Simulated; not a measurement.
**AlN (F-43m): V_Al, q = 0**

Wanted: the geometry of V_Al at charge 0 in AlN (F-43m), and the states that it brings. We take a cell of 54 host atoms with 1 Al taken out.

Method: plane-wave PAW DFT, r2SCAN; relaxation and single points of a defect supercell.

## Step 1: Set-up

The cell holds 53 atoms: 26 Al and 27 N. Cell: a = 9.408 Å, b = 9.408 Å, c = 9.408 Å, α = 60.0°, β = 60.0°, γ = 60.0°. It derives from AlN (space group F-43m). Nearest the centre at fractional (0.333, 0.667, 0.667): N18 at 1.92 Å, N35 at 1.92 Å, N34 at 1.92 Å, N30 at 1.92 Å, Al23 at 3.14 Å, Al31 at 3.14 Å, Al5 at 3.14 Å, Al13 at 3.14 Å.

Coordinates:

```xyz
53
Lattice="0.0000 6.6525 6.6525 6.6525 0.0000 6.6525 6.6525 6.6525 0.0000" Properties=species:S:1:pos:R:3 pbc="T T T"
Al    0.0000    0.0000    0.0000
N     1.1088    1.1088    1.1088
Al    2.2175    2.2175    0.0000
N     3.3263    3.3263    1.1088
Al    4.4350    4.4350    0.0000
N     5.5438    5.5438    1.1088
Al    2.2175    0.0000    2.2175
N     3.3263    1.1088    3.3263
Al    4.4350    2.2175    2.2175
N     5.5438    3.3263    3.3263
Al    6.6525    4.4350    2.2175
N     7.7613    5.5438    3.3263
Al    4.4350    0.0000    4.4350
N     5.5438    1.1088    5.5438
Al    6.6525    2.2175    4.4350
N     7.7613    3.3263    5.5438
Al    8.8700    4.4350    4.4350
N     9.9788    5.5438    5.5438
Al    0.0000    2.2175    2.2175
N     1.1088    3.3263    3.3263
Al    2.2175    4.4350    2.2175
N     3.3263    5.5438    3.3263
Al    4.4350    6.6525    2.2175
N     5.5438    7.7613    3.3263
Al    2.2175    2.2175    4.4350
N     3.3263    3.3263    5.5438
Al    4.4350    4.4350    4.4350
N     5.5438    5.5438    5.5438
Al    6.6525    6.6525    4.4350
N     7.7613    7.7613    5.5438
Al    4.4350    2.2175    6.6525
N     5.5438    3.3263    7.7613
Al    6.6525    4.4350    6.6525
N     7.7613    5.5438    7.7613
N     9.9788    7.7613    7.7613
Al    0.0000    4.4350    4.4350
N     1.1088    5.5438    5.5438
Al    2.2175    6.6525    4.4350
N     3.3263    7.7613    5.5438
Al    4.4350    8.8700    4.4350
N     5.5438    9.9788    5.5438
Al    2.2175    4.4350    6.6525
N     3.3263    5.5438    7.7613
Al    4.4350    6.6525    6.6525
N     5.5438    7.7613    7.7613
Al    6.6525    8.8700    6.6525
N     7.7613    9.9788    7.7613
Al    4.4350    4.4350    8.8700
N     5.5438    5.5438    9.9788
Al    6.6525    6.6525    8.8700
N     7.7613    7.7613    9.9788
Al    8.8700    8.8700    8.8700
N     9.9788    9.9788    9.9788
```

Known beforehand: the electronic dielectric constant, 4.64, and the static one, 8.51, computed on the host (DFPT, PBEsol, on the r2SCAN cell), and a cell off the functional's own equilibrium shifts the ionic part.

The relaxed host is scaled by +1.5 % along all axes; the dielectric constants are those of the unstrained host.

The cell's shortest repeat is 9.4 Å.

The total moment is held at 1 μB.

## Step 2: Relaxation, r2SCAN

Each atom starts 0.05 Å or so off its site in a random direction: a symmetric start keeps its symmetry, and would miss off-centre moves and Jahn–Teller distortions. Forces are taken at one point at (¼, ¼, ¼). The electron count is odd, so at least one spin is unpaired; this run locks the moment at 1 μB.

Contents of q0_M1.relax/input.yaml:

```yaml
crystal:
  lattice:
    - [0.0, 2.2175009, 2.2175009]
    - [2.2175009, 0.0, 2.2175009]
    - [2.2175009, 2.2175009, 0.0]
  atoms:
    - { symbol: Al, position: [0.0, 0.0, 0.0] }
    - { symbol: "N", position: [0.25, 0.25, 0.25] }
  supercell: [3, 3, 3]
  defects: [{ vacancy: 34 }]
basis:
  ecutwfc: 500
  xc_grid: 2
hamiltonian:
  xc: r2scan
  pseudopotentials: { kind: paw, paw: { folder: soft_1 } }
kpoints:
  mp_grid: { grid: [1, 1, 1], shift: [0.25, 0.25, 0.25] }
magnetization:
  spin_polarized: true
  initial_magnetization: 1
  spin_locking: { lock_magnetization: hard }
scf:
  occupations: { method: fixed }
  max_iter: 80
output:
  forces: true
  charged_corrections: { epsilon: 4.64, static_epsilon: 8.51 }
relax:
  f_tol: 0.02
  max_steps: 80
  random_displacement: { amplitude: 0.05, seed: 6152 }
checkpoint:
  write: "../q0_M1.relax.run"
  compress: false
  write_wavefunctions: true
  write_every: 100000
```

The run is started by

```
$ dft run input.yaml --threads 8 --pin off --max-ram 15073MiB --backend cpu --events-out ev --progress --plain --runs-dir out
```

Numbers of over 12 decimals in the logs are rounded to 6 here.

The program printed:

```text
[... repeated set-up lines and file paths are left out, and long positions are rounded to six places ...]
Warning: This run holds its total moment fixed (magnetization.spin_locking.lock_magnetization: hard) and mixes its density by anderson or broyden (scf.mixing.algorithm, typed or taken by auto). [...]
Engine: dft, x86_64-unknown-linux-gnu
Pseudopotentials: kind: paw
Pseudopotential: Al, paw, valence charge 3, recommended cutoff 500 eV (meta_gga), soft_1/Al.paw
Pseudopotential: N, paw, valence charge 5, recommended cutoff 500 eV (meta_gga), soft_1/N.paw
Functional definition: r2SCAN
  parameter k0 = 0.174
  parameter k1 = 0.065
  parameter a1 = 4.9479
  exchange = r2scan_x(k0 = k0, k1 = k1, a1 = a1)
  correlation = r2scan_c
Crystal: 53 atoms, lattice volume = 588.824 Å³
Basis set: ecut = 500 eV, 15065 PW (Γ), exchange–correlation on 144×144×144 points (8 copies of the dense FFT grid, shifted against one another)
Bands: 160, of which v1, the nominal top of the filled ones, is band 107 counted from 1 (106 counted from 0)
Symmetry: 1 space group operations
k-points: 1
Non-local potential: Al, projectors of the file, l = 0: 2, l = 1: 2, l = 2: 1
Non-local potential: N, projectors of the file, l = 0: 2, l = 1: 2, l = 2: 1
PAW form: soft (Blöchl's): semilocal exchange-correlation on the pseudo side does not see the compensation charge
PAW frozen core: Al, regenerated for the run's functional (the file was generated under x = pbe(κ = 0.804, μ = 0.219515), c = pbe(β = 0.066725))
PAW frozen core: N, regenerated for the run's functional (the file was generated under x = pbe(κ = 0.804, μ = 0.219515), c = pbe(β = 0.066725))
PAW one-centre angular grid: Al, 302 points (default); XC on 160 Gauss nodes
PAW one-centre angular grid: N, 302 points (default); XC on 160 Gauss nodes
Initial density: superposition of atomic densities (chi_scale 0.1, normalization cell, long waves kept (reshape's long-wave potential 0.15 eV rms))
Starting moments: Σ|m| = 1 μB on 53 of 53 sites
Initial wavefunctions: pseudopotential atomic-orbital guess
Functional: x = r2scan, c = r2scan; τ floored in thin density (d = 2e-4 eV/Å³)
SCF iter   1: F=—  HF=-24537.368104 eV  |F-HF|=—  |Δ(HF+E_count)|=         —  Δρ=6.51e-2 (↑6.40e-2 ↓6.51e-2)  dr2=1.24e2  dr2_τ=3.29e0  dr2_m=2.45e-1  M=1.000 μB ∫|m|=1.018 μB  β_m=1.20  ethr=3.10e-3  ⟨swp⟩=5.0  Hψ=1048  notcnv=0  defer=102
preconditioner: auto → Resta (q_TF=auto, 2.303 Å⁻¹)  ε∞=3.3  [insulator: Δε(μ)=0.114 eV  Ē_g=14.643 eV  n_scr=112 (ndim 8)  ℏωp=22.3 eV  f_vac=0.000  ε∞_Penn≈3.3]
spin=Collinear: Resta preconditioning applied to the charge; magnetization (m = ρ↑ − ρ↓) channel mixes plain (no charge-response kernel on spin).
SCF iter   2: F=—  HF=-24516.047826 eV  |F-HF|=—  |Δ(HF+E_count)|=    2.13e1  Δρ=3.92e-2 (↑3.85e-2 ↓3.92e-2)  dr2=4.64e1  dr2_τ=5.64e-1  dr2_m=8.73e-2  M=1.000 μB ∫|m|=1.254 μB  β_m=1.20  ethr=3.10e-3  ⟨swp⟩=3.0  Hψ=560  notcnv=0  defer=103  κ⁻¹=1.0e0(r=1)
SCF iter   3: F=—  HF=-24513.067351 eV  |F-HF|=—  |Δ(HF+E_count)|=    2.98e0  Δρ=2.69e-2 (↑2.69e-2 ↓2.57e-2)  dr2=1.93e1  dr2_τ=4.38e-1  dr2_m=5.17e-2  M=1.000 μB ∫|m|=1.559 μB  β_m=1.20  ethr=3.10e-3  ⟨swp⟩=3.0  Hψ=478  notcnv=0  defer=100  κ⁻¹=3.5e-1(r=2)
SCF iter   4: F=—  HF=-24512.385000 eV  |F-HF|=—  |Δ(HF+E_count)|=   6.82e-1  Δρ=1.81e-2 (↑1.81e-2 ↓1.76e-2)  dr2=6.15e0  dr2_τ=6.91e-2  dr2_m=1.38e-1  M=1.000 μB ∫|m|=2.323 μB  β_m=1.20  ethr=3.10e-3  ⟨swp⟩=2.5  Hψ=488  notcnv=0  defer=100  κ⁻¹=1.6e-2(r=3)
SCF iter   5: F=—  HF=-24512.628283 eV  |F-HF|=—  |Δ(HF+E_count)|=   2.43e-1  Δρ=9.87e-3 (↑9.87e-3 ↓9.64e-3)  dr2=1.23e0  dr2_τ=2.06e-2  dr2_m=3.03e-2  M=1.000 μB ∫|m|=2.874 μB  β_m=1.20  ethr=2.89e-3  ⟨swp⟩=2.5  Hψ=448  notcnv=0  defer=103  κ⁻¹=7.4e-3(r=4)
SCF iter   6: F=—  HF=-24512.847556 eV  |F-HF|=—  |Δ(HF+E_count)|=   2.19e-1  Δρ=8.67e-3 (↑4.77e-3 ↓8.67e-3)  dr2=8.45e-1  dr2_τ=1.17e-2  dr2_m=7.29e-2  M=1.000 μB ∫|m|=3.089 μB  β_m=1.20  ethr=5.76e-4  ⟨swp⟩=3.0  Hψ=450  notcnv=0  defer=103  κ⁻¹=9.2e-4(r=5)
SCF iter   7: F=—  HF=-24512.994958 eV  |F-HF|=—  |Δ(HF+E_count)|=   1.47e-1  Δρ=5.98e-3 (↑3.79e-3 ↓5.98e-3)  dr2=5.36e-1  dr2_τ=6.05e-3  dr2_m=2.21e-2  M=1.000 μB ∫|m|=3.088 μB  β_m=1.20  ethr=3.96e-4  ⟨swp⟩=3.0  Hψ=453  notcnv=0  defer=103  κ⁻¹=6.0e-4(r=6)
SCF iter   8: F=—  HF=-24513.009000 eV  |F-HF|=—  |Δ(HF+E_count)|=   1.40e-2  Δρ=2.93e-3 (↑2.93e-3 ↓2.74e-3)  dr2=2.03e-1  dr2_τ=1.56e-3  dr2_m=5.37e-3  M=1.000 μB ∫|m|=3.158 μB  β_m=1.20  ethr=2.52e-4  ⟨swp⟩=3.0  Hψ=466  notcnv=0  defer=103  κ⁻¹=4.9e-4(r=7)
SCF iter   9: F=—  HF=-24513.046456 eV  |F-HF|=—  |Δ(HF+E_count)|=   3.75e-2  Δρ=1.61e-3 (↑1.61e-3 ↓1.17e-3)  dr2=4.23e-2  dr2_τ=5.68e-4  dr2_m=1.54e-3  M=1.000 μB ∫|m|=3.133 μB  β_m=1.20  ethr=9.55e-5  ⟨swp⟩=2.0  Hψ=390  notcnv=0  defer=103  κ⁻¹=1.7e-4(r=8)
SCF iter  10: F=—  HF=-24513.062268 eV  |F-HF|=—  |Δ(HF+E_count)|=   1.58e-2  Δρ=7.36e-4 (↑7.36e-4 ↓5.05e-4)  dr2=7.34e-3  dr2_τ=7.96e-5  dr2_m=3.11e-4  M=1.000 μB ∫|m|=3.124 μB  β_m=1.20  ethr=1.98e-5  ⟨swp⟩=2.5  Hψ=431  notcnv=0  defer=103  κ⁻¹=5.7e-5(r=8)
SCF iter  11: F=—  HF=-24513.065349 eV  |F-HF|=—  |Δ(HF+E_count)|=   3.08e-3  Δρ=3.95e-4 (↑3.10e-4 ↓3.95e-4)  dr2=1.91e-3  dr2_τ=2.73e-5  dr2_m=7.88e-5  M=1.000 μB ∫|m|=3.117 μB  β_m=1.20  ethr=3.44e-6  ⟨swp⟩=2.5  Hψ=527  notcnv=0  defer=103  κ⁻¹=4.8e-5(r=8)
SCF iter  12: F=—  HF=-24513.065814 eV  |F-HF|=—  |Δ(HF+E_count)|=   4.65e-4  Δρ=2.27e-4 (↑1.68e-4 ↓2.27e-4)  dr2=7.29e-4  dr2_τ=9.62e-6  dr2_m=2.34e-5  M=1.000 μB ∫|m|=3.118 μB  β_m=1.20  ethr=8.98e-7  ⟨swp⟩=2.0  Hψ=398  notcnv=0  defer=103  κ⁻¹=4.0e-5(r=8)
SCF iter  13: F=—  HF=-24513.065865 eV  |F-HF|=—  |Δ(HF+E_count)|=   5.10e-5  Δρ=9.45e-5 (↑8.31e-5 ↓9.45e-5)  dr2=1.22e-4  dr2_τ=1.72e-6  dr2_m=6.05e-6  M=1.000 μB ∫|m|=3.117 μB  β_m=1.20  ethr=3.42e-7  ⟨swp⟩=2.0  Hψ=400  notcnv=0  defer=103  κ⁻¹=3.2e-5(r=8)
SCF iter  14: F=—  HF=-24513.065905 eV  |F-HF|=—  |Δ(HF+E_count)|=   4.02e-5  Δρ=4.11e-5 (↑3.52e-5 ↓4.11e-5)  dr2=2.10e-5  dr2_τ=3.00e-7  dr2_m=1.41e-6  M=1.000 μB ∫|m|=3.119 μB  β_m=1.20  ethr=5.74e-8  ⟨swp⟩=2.0  Hψ=405  notcnv=0  defer=103  κ⁻¹=3.5e-5(r=8)
SCF iter  15: F=-24513.065918 eV  HF=-24513.065918 eV  |F-HF|=6.87e-8  |Δ(HF+E_count)|=   1.29e-5  Δρ=2.27e-5 (↑1.63e-5 ↓2.27e-5)  dr2=7.44e-6  dr2_τ=6.65e-8  dr2_m=2.63e-7  M=1.000 μB ∫|m|=3.119 μB  ethr=4.69e-9  ⟨swp⟩=4.0  Hψ=877  notcnv=0
SCF 1 converged in 15 iterations: F = -24513.065918 eV  dr2 = 7.44e-6
  greatest PAW one-centre occupation: 0.822 electrons in one spin orbital (limit 2), on the N atom at site 33 (counted from 0), in its partial waves of l = 0
[...]
relax step   3: F+E_penalty+E_count = -24515.54485683 eV  Δ(F+E_penalty+E_count) = -5.985e-1 eV  max|allowed force component| = 2.567e-1 eV/Å  Δτ_max = 0.2000 Å  (9 SCF iters, dr2 threshold 6.10e-5 eV, accepted)
relax step   4: F+E_penalty+E_count = -24515.58956603 eV  Δ(F+E_penalty+E_count) = -4.471e-2 eV  max|allowed force component| = 8.182e-2 eV/Å  Δτ_max = 0.0455 Å  (9 SCF iters, dr2 threshold 4.45e-6 eV, accepted)
relax step   5: F+E_penalty+E_count = -24515.59209681 eV  Δ(F+E_penalty+E_count) = -2.531e-3 eV  max|allowed force component| = 2.454e-2 eV/Å  Δτ_max = 0.0039 Å  (8 SCF iters, dr2 threshold 4.52e-7 eV, accepted)
SCF iter   1: F=—  HF=-24515.592475 eV  |F-HF|=—  |Δ(HF+E_count)|=         —  Δρ=8.27e-5 (↑7.05e-5 ↓8.27e-5)  dr2=1.00e-4  dr2_τ=6.07e-5  dr2_m=1.07e-5  M=1.000 μB ∫|m|=3.147 μB  β_m=1.20  ethr=4.50e-7  ⟨swp⟩=4.0  Hψ=634  notcnv=0  defer=103
SCF iter   2: F=—  HF=-24515.592514 eV  |F-HF|=—  |Δ(HF+E_count)|=   3.93e-5  Δρ=4.40e-5 (↑4.30e-5 ↓4.40e-5)  dr2=4.76e-5  dr2_τ=1.55e-7  dr2_m=2.51e-7  M=1.000 μB ∫|m|=3.147 μB  β_m=1.20  ethr=4.70e-8  ⟨swp⟩=2.0  Hψ=525  notcnv=0  defer=96  κ⁻¹=1.0e0(r=1)
SCF iter   3: F=—  HF=-24515.592266 eV  |F-HF|=—  |Δ(HF+E_count)|=   2.48e-4  Δρ=2.54e-5 (↑2.53e-5 ↓2.54e-5)  dr2=1.50e-5  dr2_τ=7.48e-8  dr2_m=7.71e-8  M=1.000 μB ∫|m|=3.147 μB  β_m=1.20  ethr=2.23e-8  ⟨swp⟩=2.5  Hψ=386  notcnv=0  defer=96  κ⁻¹=1.3e-1(r=2)
SCF iter   4: F=—  HF=-24515.592264 eV  |F-HF|=—  |Δ(HF+E_count)|=   1.97e-6  Δρ=1.35e-5 (↑1.05e-5 ↓1.35e-5)  dr2=3.35e-6  dr2_τ=2.10e-8  dr2_m=7.56e-8  M=1.000 μB ∫|m|=3.147 μB  β_m=1.20  ethr=7.05e-9  ⟨swp⟩=2.0  Hψ=387  notcnv=0  defer=96  κ⁻¹=1.0e-2(r=3)
SCF iter   5: F=—  HF=-24515.592263 eV  |F-HF|=—  |Δ(HF+E_count)|=   2.38e-7  Δρ=6.12e-6 (↑6.12e-6 ↓5.73e-6)  dr2=5.96e-7  dr2_τ=1.05e-8  dr2_m=2.08e-8  M=1.000 μB ∫|m|=3.147 μB  β_m=1.20  ethr=1.57e-9  ⟨swp⟩=2.0  Hψ=411  notcnv=0  defer=96  κ⁻¹=5.3e-3(r=4)
SCF iter   6: F=—  HF=-24515.592264 eV  |F-HF|=—  |Δ(HF+E_count)|=   1.30e-7  Δρ=4.77e-6 (↑3.52e-6 ↓4.77e-6)  dr2=2.85e-7  dr2_τ=3.99e-9  dr2_m=1.79e-8  M=1.000 μB ∫|m|=3.147 μB  β_m=1.20  ethr=2.80e-10  ⟨swp⟩=2.0  Hψ=387  notcnv=0  defer=96  κ⁻¹=1.3e-3(r=5)
SCF iter   7: F=-24515.592264 eV  HF=-24515.592264 eV  |F-HF|=7.24e-10  |Δ(HF+E_count)|=   5.08e-8  Δρ=2.20e-6 (↑2.18e-6 ↓2.20e-6)  dr2=9.07e-8  dr2_τ=6.45e-10  dr2_m=6.52e-10  M=1.000 μB ∫|m|=3.147 μB  ethr=4.69e-11  ⟨swp⟩=2.0  Hψ=945  notcnv=0
SCF 6 converged in 7 iterations: F = -24515.592264 eV  dr2 = 9.07e-8
relax step   6: F+E_penalty+E_count = -24515.59226363 eV  Δ(F+E_penalty+E_count) = -1.668e-4 eV  max|allowed force component| = 5.555e-3 eV/Å  Δτ_max = 0.0014 Å  (7 SCF iters, accepted)
NSCF: frozen V_eff on 1 k-points
the band table was solved once a step of the walk had ended and its energy, with any forces and stress, was formed, with the checks that follow a solve (1874 applications of the Hamiltonian). They found nothing against the state; [...]
iter 1 solved again at ethr=4.26e-11 eV; its pass at ethr=3.10e-3 eV (dr2=9.07e-8 eV) is discarded
SCF iter   1: F=—  HF=-24515.592264 eV  |F-HF|=—  |Δ(HF+E_count)|=         —  Δρ=2.20e-6 (↑2.18e-6 ↓2.20e-6)  dr2=9.07e-8  dr2_τ=6.44e-10  dr2_m=6.51e-10  M=1.000 μB ∫|m|=3.147 μB  β_m=1.20  ethr=4.26e-11  ⟨swp⟩=1.0  Hψ=888  notcnv=0
SCF iter   2: F=-24515.592264 eV  HF=-24515.592264 eV  |F-HF|=4.89e-9  |Δ(HF+E_count)|=   7.00e-9  Δρ=1.61e-6 (↑1.60e-6 ↓1.61e-6)  dr2=4.89e-8  dr2_τ=3.21e-10  dr2_m=4.74e-11  M=1.000 μB ∫|m|=3.147 μB  ethr=4.26e-11  ⟨swp⟩=3.0  Hψ=543  notcnv=0
SCF 7 converged in 2 iterations: F = -24515.592264 eV  dr2 = 4.89e-8
NSCF: frozen V_eff on 1 k-points
the band table was solved once a step of the walk had ended and its energy, with any forces and stress, was formed, with the checks that follow a solve (1295 applications of the Hamiltonian). They found nothing against the state; [...]
SCF converged after 2 iterations
Stability not checked: this state was not tested for a lower state beside it, because the mixer in use, unlike msr1, does not test its closes by its own steps (another_mixer; see scf.mixing.algorithm and scf.lower_state_search)
Magnetization: 1.0000 μB (107.0000 up, 106.0000 down)
Absolute magnetization: 3.1538 μB (∫|ρ↑−ρ↓|, with the PAW one-centre terms)
Spin contamination: 1.0237 ħ² per cell (⟨S²⟩ above its minimum at these occupations)
Per-site moments (μB) at R_I (Å): [(4.7841201109193384e-5, 0.792020), (0.000124394, 0.791637), (-2.6819408980977186e-5, 0.791637), [... 50 left out ...]
Free energy (F): -24515.592264 eV
Harris-Foulkes:  -24515.592264 eV  (|F-HF|=4.89e-9)
Internal energy: -24515.592264 eV  (E = F + TS)
E sigma→0 (E₀):  -24515.592264 eV
Fermi energy:    6.689794 (↑ 6.127523, ↓ 6.689794) eV
--- Per-component energies (eV) ---
  E_band       = 154.478744
  E_kinetic    = 4182.949856
  E_local      = -6018.052803  (includes V_loc(G=0)·N_el)
  E_nonlocal   = 1162.189638
  E_hartree    = 2217.356173
  E_xc         = -2543.381144
  E_vxc        = -3121.965293  (∫ρ·V_xc dr)
  E_paw        = -15852.531727  (= ΣΔE_a)
  E_vpaw       = -653.165910  (= ΣTr[D̂ρ^β])
  E_aug_tail   = 0.000279  (compensation charges beyond the density's cutoff)
  E_vtau       = 167.811315  (kinetic-family band-sum trace: ∫τ·v_τ [+ j·A + Jᵃ·Aᵃ] dr)
  E_ewald      = -7661.761476
  E_core_change = -2.361060  (= ΣΔE_core)
  E_smearing   = -0.000000  (= −TS)
  E_closure    = 0.000000  (closes the sum)
  Σ components = -24515.592264   (vs F -24515.592264, Δ=0.00e0)
--- Forces (eV/Å), atoms counted from 1 ---
  atom   1  Al     0.00043639     0.00190462    -0.00006190
  atom   2  N     -0.00085349     0.00218186     0.00003253
  [... 2 atoms left out ...]
  atom   5  Al     0.00087145    -0.00109066    -0.00069141
  [... 7 atoms left out ...]
  atom  13  Al    -0.00242358    -0.00171697     0.00000565
  [... 4 atoms left out ...]
  atom  18  N      0.00041722     0.00042984    -0.00004095
  [... 4 atoms left out ...]
  atom  23  Al     0.00116621     0.00299527     0.00306397
  [... 1 atom left out ...]
  atom  25  Al    -0.00375930    -0.00172634     0.00029335
  [... 4 atoms left out ...]
  atom  30  N      0.00130076     0.00091304     0.00002628
  atom  31  Al     0.00079366    -0.00132523    -0.00071406
  [... 2 atoms left out ...]
  atom  34  N      0.00069641     0.00012490     0.00010221
  atom  35  N      0.00037947     0.00104424     0.00173746
  [... 16 atoms left out ...]
  atom  52  Al    -0.00117264     0.00104188     0.00067419
  [... 1 atom left out ...]
  max |Σ_I F_I| component: 1.80e-2 eV/Å
--- Band table (eV) ---
  k-point 0 ↑: bands = ["-9.4899", "-8.8119", "-8.4375", "-8.4240", [... 152 left out ...] "16.9513", "16.9813", "17.0239", "17.4354"]
  k-point 0 ↓: bands = ["-9.4762", "-8.8326", "-8.5362", "-8.3926", [... 152 left out ...] "16.9926", "17.0054", "17.0531", "17.4555"]
--- Relaxed structure (6 steps of the walk, 6 accepted, 0 SCFs on fresh bases) ---
  F+E_penalty+E_count = -24515.59226363 eV   max|allowed force component| = 5.555e-3 eV/Å
  atoms:
    - { symbol: Al, position: [-0.000770, -0.000171, 0.000265] }
    - { symbol: N, position: [0.082636, 0.083439, 0.084087] }
    [... 2 atoms left out ...]
    - { symbol: Al, position: [-0.000112, 0.001911, 0.666014] }
    [... 7 atoms left out ...]
    - { symbol: Al, position: [-0.000170, 0.665634, 0.001533] }
    [... 4 atoms left out ...]
    - { symbol: N, position: [0.051101, 0.761159, 0.760743] }
    [... 4 atoms left out ...]
    - { symbol: Al, position: [0.330528, 0.004089, 0.665772] }
    [... 1 atom left out ...]
    - { symbol: Al, position: [0.331555, 0.333893, 0.001537] }
    [... 4 atoms left out ...]
    - { symbol: N, position: [0.427052, 0.385172, 0.760735] }
    - { symbol: Al, position: [0.330996, 0.665050, 0.003747] }
    [... 2 atoms left out ...]
    - { symbol: N, position: [0.429476, 0.763534, 0.376892] }
    - { symbol: N, position: [0.428305, 0.762411, 0.762303] }
    [... 16 atoms left out ...]
    - { symbol: Al, position: [0.669992, 0.664647, 0.665807] }
    [... 1 atom left out ...]
```

Run time: 72 s. Hardware: 8 threads of AMD EPYC 7R43, shared host; peak memory 1.9 GiB; 8.8 min of CPU time.

Relaxation path:

```
step  energy less that of the first step (eV)  largest force component (eV/Å)
   1                                   0.0000                          2.0172
   2                                  -1.8805                          0.9876
   3                                  -2.4789                          0.2567
   4                                  -2.5236                          0.0818
   5                                  -2.5262                          0.0245
   6                                  -2.5263                          0.0056
```

The atoms that moved most (Å, from the sites as typed, ahead of the random displacement, the mean shift of all atoms taken out):

```
atom      dx      dy      dz  length
 N34  -0.178  -0.178   0.178   0.308
 N35   0.161   0.161   0.162   0.280
 N30  -0.141   0.142  -0.138   0.243
 N18   0.142  -0.141  -0.138   0.243
Al33  -0.028  -0.028  -0.033   0.052
Al50  -0.029   0.032   0.023   0.049
Al21   0.032  -0.029   0.023   0.048
Al23   0.018  -0.023   0.011   0.031
```

The largest force component ends at 0.0056 eV/Å, within the tolerance of 0.02 eV/Å. The energy fell by 2.53 eV, counted from the randomly displaced start.

Neighbours of the ideal centre at the end:

```
atom  distance (Å)
 N30         2.162
 N18         2.168
 N35         2.200
 N34         2.226
Al46         3.138
Al25         3.141
Al29         3.144
Al13         3.144
 Al5         3.146
Al17         3.147
Al31         3.153
Al52         3.154
Al23         3.157
Al50         3.168
Al21         3.172
Al33         3.175
```

(Part 1 of 2 ends here.)

[Logs are printed without paths, hosts, clocks, repeated set-up lines and the standing remarks that a program may print on its own settings, such as how far it seeks lower states.]

[Hosts, paths, dates, database ids (printed as entryN), source tags and the programs' standing remarks are cut or masked in the printed files.]

[A defect's name tells the site on which it was built; relaxed atoms can leave that site.]

[For some hosts the program warned that the k-mesh of the response run may be too coarse for force constants and the static dielectric constant; such warnings are not shown here.]
